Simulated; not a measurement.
# Sensitivity of the G0W0 gap of NaNbO3 (Lueshite)

A base run on NaNbO3 (Lueshite), then changed inputs.

Calculated with an electronic-structure code; G0W0 on LDA, plane waves, PAW.

The database entry behind the starting cell is an old determination (1925), so it need not match the best structure at ambient conditions.

### 1. The structure

Symmetry: Pm-3m, No. 221, cubic system. The conventional cell has a = 3.906 Å, b = 3.906 Å, c = 3.906 Å, α = 90.00°, β = 90.00°, γ = 90.00°. Nearest to Na lie 12 O at 2.76 Å. Nearest to Nb lie 6 O at 1.95 Å. O has 2 Nb at 1.95 Å and 4 Na at 2.76 Å nearest. Farther neighbours and most contacts between anions are not listed.

The cell and positions come from the Crystallography Open Database and are kept as given unless a step says otherwise. The default PAW set here is soft_1. Its files were made with PBE; for other functionals the partial waves and projectors stay those of PBE.

### 2. The base run: 4×4×4 mesh, 77 empty bands, screening to 69 eV

G0W0 replaces the xc potential by the self-energy, built once from these orbitals. Only a window of levels is corrected, while the sums run over the empty bands that the input names.

input.yaml

```yaml
crystal:
  lattice:
    - [3.906, 0.0, 0.0]
    - [0.0, 3.906, 0.0]
    - [0.0, 0.0, 3.906]
  atoms:
    - { symbol: Na, position: [0.0, 0.0, 0.0] }
    - { symbol: Nb, position: [0.5, 0.5, 0.5] }
    - { symbol: O, position: [0.5, 0.5, 0.0] }
    - { symbol: O, position: [0.0, 0.5, 0.5] }
    - { symbol: O, position: [0.5, 0.0, 0.5] }
kpoints:
  mp_grid: { grid: [4, 4, 4] }
hamiltonian:
  xc: lda
  pseudopotentials: { kind: paw, paw: { folder: "./paw" } }
scf:
  occupations: { method: fixed }
gw:
  n_empty_bands: 77
  ecut_chi: 69
  qp_bands: [v2, c2]
  qp_kpoints: band_edges
  screening: { model: contour_deformation }
```

Started as:

```bash
> dft run input.yaml --threads 3 --pin off --max-ram 92160MiB --backend cuda --events-out ev --progress --plain --runs-dir out --devices 1 --max-vram 13GiB
```

Numbers of over 12 decimals in the logs are rounded to 6 here.

The log of the run:

```text
Warning: <dir> the record states the generating functional pbe (its physics header spells it `PBE`), which answers neither for hamiltonian.xc's functional nor for the lda family's — results may be inconsistent (PPs are generated against a specific XC)
Warning: <dir> the record states the generating functional pbe (its physics header spells it `PBE`), which answers neither for hamiltonian.xc's functional nor for the lda family's — results may be inconsistent (PPs are generated against a specific XC)
Warning: <dir> the record states the generating functional pbe (its physics header spells it `PBE`), which answers neither for hamiltonian.xc's functional nor for the lda family's — results may be inconsistent (PPs are generated against a specific XC)
GPUs: using 1 of 1 available (devices: 1).
Engine: dft, x86_64-unknown-linux-gnu
Pseudopotentials: kind: paw
Pseudopotential: Na, paw, valence charge 9, recommended cutoff 420 eV (normal), <dir>
Pseudopotential: Nb, paw, valence charge 13, recommended cutoff 420 eV (normal), <dir>
Pseudopotential: O, paw, valence charge 6, recommended cutoff 420 eV (normal), <dir>
Functional definition: SPW92
  exchange = slater_x
  correlation = pw_c
device memory: the entry about to start is reckoned to put 0.6 GiB on a device that reports 61.7 GiB free (of which the cap on the GPU budget leaves the run 13.0 GiB)
GPU FFT provider: cuFFT
GPU libraries: cuBLAS 13.8.2, cuFFT 12.4.0, cuSOLVER 12.3.4
Crystal: 5 atoms, lattice volume = 59.593 Å³
Basis set: ecut = 420 eV, 1189 PW (Γ)
Bands: 25, of which v1, the nominal top of the filled ones, is band 20 counted from 1 (19 counted from 0)
Symmetry: 48 space group operations
Space group: Pm-3m (ITA 221), of the structure as read, at distance tolerance 3.9e-5 Å
k-points: 10 of 64
Non-local potential: Na, projectors of the file, l = 0: 3, l = 1: 2, l = 2: 1
Non-local potential: Nb, projectors of the file, l = 0: 3, l = 1: 2, l = 2: 2, l = 3: 1
Non-local potential: O, projectors of the file, l = 0: 2, l = 1: 2, l = 2: 1
PAW form: soft (Blöchl's): semilocal exchange-correlation on the pseudo side does not see the compensation charge
PAW frozen core: Na, regenerated for the run's functional, and the local potential with it (the file was generated under x = pbe(κ = 0.804, μ = 0.219515), c = pbe(β = 0.066725))
PAW frozen core: Nb, regenerated for the run's functional, and the local potential with it (the file was generated under x = pbe(κ = 0.804, μ = 0.219515), c = pbe(β = 0.066725))
PAW frozen core: O, regenerated for the run's functional, and the local potential with it (the file was generated under x = pbe(κ = 0.804, μ = 0.219515), c = pbe(β = 0.066725))
PAW one-centre angular grid: Na, 110 points (default); XC on 64 Gauss nodes
[...]
E_vxc        = -520.773924  (∫ρ·V_xc dr)
  E_paw        = -3701.627009  (= ΣΔE_a)
  E_vpaw       = -350.653598  (= ΣTr[D̂ρ^β])
  E_aug_tail   = 0.002346  (compensation charges beyond the density's cutoff)
  E_ewald      = -2880.783380
  E_core_change = 0.857348  (= ΣΔE_core)
  E_smearing   = -0.000000  (= −TS)
  E_closure    = -0.000000  (closes the sum)
  Σ components = -7580.142423   (vs F -7580.142423, Δ=0.00e0)
--- Band table (eV; the first three rows and the last of 10) ---
  k-point 0: bands = [... 16 lower, 6.2251, 6.6552, 6.6552, 6.6552, 9.0604, 9.0604, 9.0604, 12.1217, ... 1 higher]
  k-point 1: bands = [... 16 lower, 5.5558, 6.0184, 6.5693, 6.5693, 9.1034, 10.6263, 10.6263, 13.1609, ... 1 higher]
  k-point 2: bands = [... 16 lower, 5.2949, 5.8240, 6.5635, 6.5635, 9.1473, 11.9582, 11.9582, 13.5650, ... 1 higher]
  k-point 9: bands = [... 16 lower, 2.7865, 7.4041, 7.4041, 7.4041, 13.2404, 13.2404, 13.2404, 14.5809, ... 1 higher]
--- G₀W₀: contour deformation, 6 samples at zero and on the imaginary axis and 2 off it, 64 q-points, 77 empty bands' worth ---
  eigenvalues of the whole cell's RPA ε∞ on this k-mesh (on a slab, of 1 + 4πα/V) = 6.8450, 6.8450, 6.8450; static W/v taken at q = 0 is 0.146091
  bands read: the sum over 97 bands ends inside a degenerate multiplet in 4 slots, whose members it reads at an even weight; the widest, k=0: bands 96 to 98 (counted from 1) at 2/3 each
  gw.qp_kpoints: band_edges: 7 of 10 stored k-points solved, in 1 pass; an edge of the gap read off the rows below is read off those points alone
    valence top: of the k-points left out ik 4 came nearest to being solved in a further pass, in band 20 (counted from 1, as in the quasiparticle table): it holds the edge there only if its correction is more favourable than any solved in that band by at least 0.588 eV; those differ by 0.066 eV
    conduction bottom: of the k-points left out ik 3 came nearest to being solved in a further pass, in band 21 (counted from 1, as in the quasiparticle table): it holds the edge there only if its correction is more favourable than any solved in that band by at least 1.514 eV; those differ by 0.123 eV
    ik  band        ε_KS         Σx   Σc(E_QP)       V_xc       Z   E_QP_lin       E_QP  E_QP is
     0    19      6.6552   -26.8773     4.9396   -22.0087  0.7296     6.7261     6.7263  root
     0    20      6.6552   -26.8773     4.9396   -22.0087  0.7296     6.7261     6.7263  root
     0    21      9.0604   -12.6827    -4.6910   -18.7448  0.7778    10.4702    10.4314  root
     0    22      9.0604   -12.6827    -4.6910   -18.7448  0.7778    10.4702    10.4314  root
     1    19      6.5693   -26.6779     4.9381   -21.7924  0.7272     6.6218     6.6219  root
     1    20      6.5693   -26.6779     4.9381   -21.7924  0.7272     6.6218     6.6219  root
     1    21      9.1034   -12.7379    -4.7220   -18.8388  0.7771    10.5220    10.4823  root
     1    22     10.6263   -14.4575    -4.5249   -20.3951  0.7522    12.0884    12.0391  root
[...]
9    19      7.4041   -26.0674     4.8801   -21.2481  0.7213     7.4649     7.4650  root
     9    20      7.4041   -26.0674     4.8801   -21.2481  0.7213     7.4649     7.4650  root
     9    21     13.2404   -14.5867    -6.2213   -22.3024  0.6996    14.8227    14.7349  root
     9    22     13.2404   -14.5867    -6.2213   -22.3024  0.6996    14.8227    14.7349  root
[key lines of the parts left out:]
SCF converged after 8 iterations
Free energy (F): -7580.142423 eV
Fermi energy:    7.404101 eV
```

Wall time 17 s (1 × NVIDIA H100 80GB HBM3 (shared by 6 runs) with 3 threads of AMD EPYC 7R13 (Zen 3), shared host); peak memory 1 GiB; 5 s of CPU time.

In the SCF lines HF is the Harris–Foulkes energy and dr2 the Hartree energy of the density residual, in eV; the loop may stop once dr2 is under the threshold and the program's other checks hold. Hψ counts applications of the Hamiltonian.

Numbers from this step:

```
bands summed                                 : 97
RPA ε∞ on this mesh (eigenvalues)            : 6.845, 6.845, 6.845
plane waves in the screening matrix          : 81
q-points in the mesh                         : 64
G0W0 gap on the mesh                         : 2.966 eV
k of the valence top                         : -0.5, -0.5, -0.5
k of the conduction bottom                   : 0, 0, 0
starting gap on the mesh                     : 1.656 eV
Z at the valence top                         : 0.7213
Z at the conduction bottom                   : 0.7778
least direct G0W0 gap on the computed points : 3.705 eV
```

The gap on the mesh goes from 1.66 eV to 2.97 eV, a correction of +1.31 eV. Between the two edge states, bare exchange in place of the xc potential would open the gap by 10.88 eV, and correlation takes back 9.57 eV.

### 3. Variant: no symmetry

input.yaml, as its differences from that of step 2:

```diff
@@ -11,2 +11,3 @@
     - { symbol: O, position: [0.5, 0.0, 0.5] }
+  symmetry: { detect: false }
 kpoints:
@@ -19,4 +20,4 @@
 gw:
-  n_empty_bands: 77
-  ecut_chi: 69
+  n_empty_bands: 62
+  ecut_chi: 60
   qp_bands: [v2, c2]
```

The log of the run:

```text
[...]
GPUs: using 1 of 1 available (devices: 1).
[...]
GPU FFT provider: cuFFT
GPU libraries: cuBLAS 13.8.2, cuFFT 12.4.0, cuSOLVER 12.3.4
Crystal: 5 atoms, lattice volume = 59.593 Å³
Basis set: ecut = 420 eV, 1189 PW (Γ)
Bands: 25, of which v1, the nominal top of the filled ones, is band 20 counted from 1 (19 counted from 0)
Symmetry: 1 space group operations
k-points: 36 of 64 (time reversal used)
[...]
GPU buffer pool allocated for 19683 grid points (all kernels)
[...]
SCF iter   1: F=—  HF=-7581.353346 eV  |F-HF|=—  |Δ(HF+E_count)|=         —  Δρ=8.70e-2  dr2=4.10e0  ethr=3.10e-3  ⟨swp⟩=4.0  Hψ=3638  notcnv=0  defer=70
[...]
SCF iter   9: F=-7580.142423 eV  HF=-7580.142423 eV  |F-HF|=7.80e-9  |Δ(HF+E_count)|=   7.03e-7  Δρ=4.33e-6  dr2=1.32e-8  ethr=2.50e-10  ⟨swp⟩=7.4  Hψ=3362  notcnv=0
SCF 1 converged in 9 iterations: F = -7580.142423 eV  dr2 = 1.32e-8
[...]
NSCF: frozen V_eff on 36 k-points, pencils in batches of 32, up to order 100
[...]
NSCF: frozen V_eff on 36 k-points
G₀W₀ screening: q 1/36
[... further progress lines ...]
SCF converged after 9 iterations
Free energy (F): -7580.142423 eV
[...]
Internal energy: -7580.142423 eV  (E = F + TS)
E sigma→0 (E₀):  -7580.142423 eV
Fermi energy:    7.404087 eV
[...]
--- Band table (eV; the first three rows and the last of 36) ---
  k-point 0: bands = [... 16 lower, 6.2251, 6.6551, 6.6551, 6.6551, 9.0603, 9.0603, 9.0603, 12.1217, ... 1 higher]
  k-point 1: bands = [... 16 lower, 5.5558, 6.0184, 6.5693, 6.5693, 9.1034, 10.6263, 10.6263, 13.1609, ... 1 higher]
  k-point 2: bands = [... 16 lower, 5.2948, 5.8239, 6.5635, 6.5635, 9.1472, 11.9582, 11.9582, 13.5650, ... 1 higher]
  k-point 35: bands = [... 16 lower, 2.7864, 7.4041, 7.4041, 7.4041, 13.2404, 13.2404, 13.2404, 14.5809, ... 1 higher]
[...]
0    19      6.6551   -26.8773     4.9873   -22.0087  0.7311     6.7736     6.7739  root
     0    20      6.6551   -26.8773     4.9873   -22.0087  0.7311     6.7736     6.7739  root
     0    21      9.0603   -12.6828    -4.6145   -18.7448  0.7789    10.5524    10.5079  root
     0    22      9.0603   -12.6828    -4.6145   -18.7448  0.7789    10.5524    10.5079  root
     1    19      6.5693   -26.6779     4.9855   -21.7924  0.7287     6.6691     6.6693  root
     1    20      6.5693   -26.6779     4.9855   -21.7924  0.7287     6.6691     6.6693  root
     1    21      9.1034   -12.7380    -4.6452   -18.8388  0.7782    10.6047    10.5591  root
     1    22     10.6263   -14.4575    -4.4542   -20.3951  0.7538    12.1659    12.1097  root
[...]
35    19      7.4041   -26.0674     4.9152   -21.2481  0.7232     7.4998     7.5001  root
    35    20      7.4041   -26.0674     4.9152   -21.2481  0.7232     7.4998     7.5001  root
    35    21     13.2404   -14.5867    -6.1494   -22.3024  0.7014    14.9061    14.8067  root
    35    22     13.2404   -14.5867    -6.1494   -22.3024  0.7014    14.9061    14.8067  root
```

Elapsed: 26 s, on 1 × NVIDIA H100 80GB HBM3 (shared by 6 runs) with 3 threads; peak memory 1 GiB; 13 s of CPU time.

The G0W0 gap on the mesh is 3.008 eV.

Against the base:

```
              setting  base  variant
          empty bands    77       62
screening cutoff (eV)    69       60
   symmetry detection     -    false
```

```
                                    quantity  variant   base
                    starting gap on the mesh    1.656  1.656
                        G0W0 gap on the mesh    3.008  2.966
least direct G0W0 gap on the computed points    3.734  3.705
                        Z at the valence top    0.723  0.721
                  Z at the conduction bottom    0.779  0.778
```

### 4. Outcome

```
base        : 2.97 eV, 17 s
no symmetry : 3.01 eV, 26 s
```

In words: No symmetry: the gap moves by +0.04 eV. The variant differs from the base in empty bands, screening cutoff and symmetry detection together, so the change can't be laid to one of them. Symmetry itself changes the cost, not the physics. All runs here use a coarse mesh and modest cutoffs; they test settings and are not final values. The 4×4×4 mesh is coarse for this cell (its supercell is 16 Å along the shortest edge). The RPA ε∞ on it, from the LDA start, is 6.85; such meshes misread the long-range screening, most where the gap is narrow. This is the ideal cubic cell; many perovskites, halides above all, are cubic only on average, and local tilts or off-centring can widen the gap. The many-body steps are scalar-relativistic: spin-orbit coupling is not in them.

[Paths, hosts, dates, memory and timing lines, banners, echoed tables and standing remarks are left out of the program output.]

[Logs are printed without paths, hosts, clocks, repeated set-up lines and the standing remarks that a program may print on its own settings, such as how far it seeks lower states.]

[Runs of the session that timed out or met a known fault of the program may be left out.]

[Cells called generated may have been cut or substituted from an entry of the Crystallography Open Database or the Materials Project.]

[Hosts, paths, dates, database ids (printed as entryN), source tags and the programs' standing remarks are cut or masked in the printed files.]
